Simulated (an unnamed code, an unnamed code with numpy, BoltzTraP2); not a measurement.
## H: hole mobility, acoustic against temperature, fitted and tested on a withheld row

System: H, 2 H in the cell, space group I4/mmm. Cell as run: a = 3.367, b = 3.367, c = 3.367 Å, angles 116.3, 116.3, 96.5°, 2 atoms. From the study “What limits the mobility in H”.

Method: DFT PBEsol, scalar-relativistic, plane waves, PAW (unnamed code). Settings shared by all rows: cutoff 420 eV. The crystal has no polar mode, so only acoustic and impurity scattering are counted; intervalley and optical deformation scattering would lower the mobility. These are closed-form models on parabolic, isotropic bands, good for trends. They leave out intervalley, optical deformation and piezoelectric scattering, so where polar coupling is weak the mobilities can be several times too high, for holes up to ten times. Semilocal functionals usually give gaps that are too small, and light masses that are too light along with them.

Models at n = N_ionised = 1e16 cm^-3; no intervalley or optical deformation scattering.

Computed values, one withheld:

```csv
temperature (K),"hole mobility, acoustic (cm²/Vs)"
100,7.680
150,4.180
200,2.720
300,?
400,0.961
500,0.687
700,0.415
```

**Question.** Fit the rows given and predict the hole mobility, acoustic at temperature = 300 K.

**Law.** Phonon-limited mobilities often follow a power of the temperature over a limited range, a straight line of ln μ against ln T. Only rows from 200 K up are used. In symbols, ln μ = c0 + c1 ln T, with hole mobility, acoustic in cm²/Vs.

**Fit.** Least squares on 4 rows: the means are 6.01388 for ln T and -0.073525 for ln μ; the sums about the means are Sxx = 0.841449 and Sxy = -1.26296. So c1 = Sxy/Sxx = -1.50093 and c0 = -0.073525 − c1 × 6.01388 = 8.95287.

```csv
temperature (K),ln T,ln μ,computed,fit,computed − fit
200,5.2983,1.0006,2.720,2.7196,0.0004
400,5.9915,-0.0398,0.961,0.9608,0.0002
500,6.2146,-0.3754,0.687,0.6874,-0.0004
700,6.5511,-0.8795,0.415,0.4148,0.0002
```

The exponent is c1 = -1.5, so μ goes as T^-1.5 over this range. This recovers the T^(−3/2) law that the deformation-potential formula has built in.

**Prediction.** At temperature = 300 K, ln T = 5.7038, the fit gives ln μ = 0.3919, so the law predicts 1.4797 cm²/Vs. The computed value is 1.480 cm²/Vs, within one unit of its last digit of the prediction. The row lies between fitted rows, so this is an interpolation.

Measured cost of this study's runs, whether or not they are used above (PBEsol, H, 2 atoms), all on 2 threads of Arm Neoverse N1, shared host:

| program | run | k-mesh | cutoff | dense mesh | runs | wall time |
| --- | --- | --- | --- | --- | --- | --- |
| unnamed code | SCF | 8×8×8 | 420 eV | – | 1 | 1.1 s |
| unnamed code | cell relaxation | 8×8×8 | 420 eV | – | 1 | 1.7 s |
| unnamed code | cell relaxation | 10×10×10 | 420 eV | – | 3 | 1.9 to 11 s each |
| unnamed code | SCF | 10×10×10 | 420 eV | – | 1 | 4.4 s |
| unnamed code | SCF, dense-mesh levels and bands, from a saved state | 10×10×10 | 420 eV | 16×16×16 | 1 | 2.9 s |
| unnamed code | SCF and states at listed k-points, from a saved state | 10×10×10 | 420 eV | – | 1 | 1.9 s |
| BoltzTraP2 | BoltzTraP2 interpolation and integration | – | – | 16×16×16 | 1 | 7.7 s |
| unnamed code | relaxation of atoms and states at listed k-points | 8×8×8 | 420 eV | – | 6 | 1.2 to 2.4 s each |
| unnamed code | DFPT phonons | 10×10×10 | 420 eV | – | 1 | 8.7 s |

[Launcher and loader lines and one remark on files are left out of these logs.]

[Logs are printed without paths, hosts, clocks, repeated set-up lines and the standing remarks that a program may print on its own settings, such as how far it seeks lower states.]

[Hosts, paths, dates, database ids (printed as entryN), source tags and the programs' standing remarks are cut or masked in the printed files.]
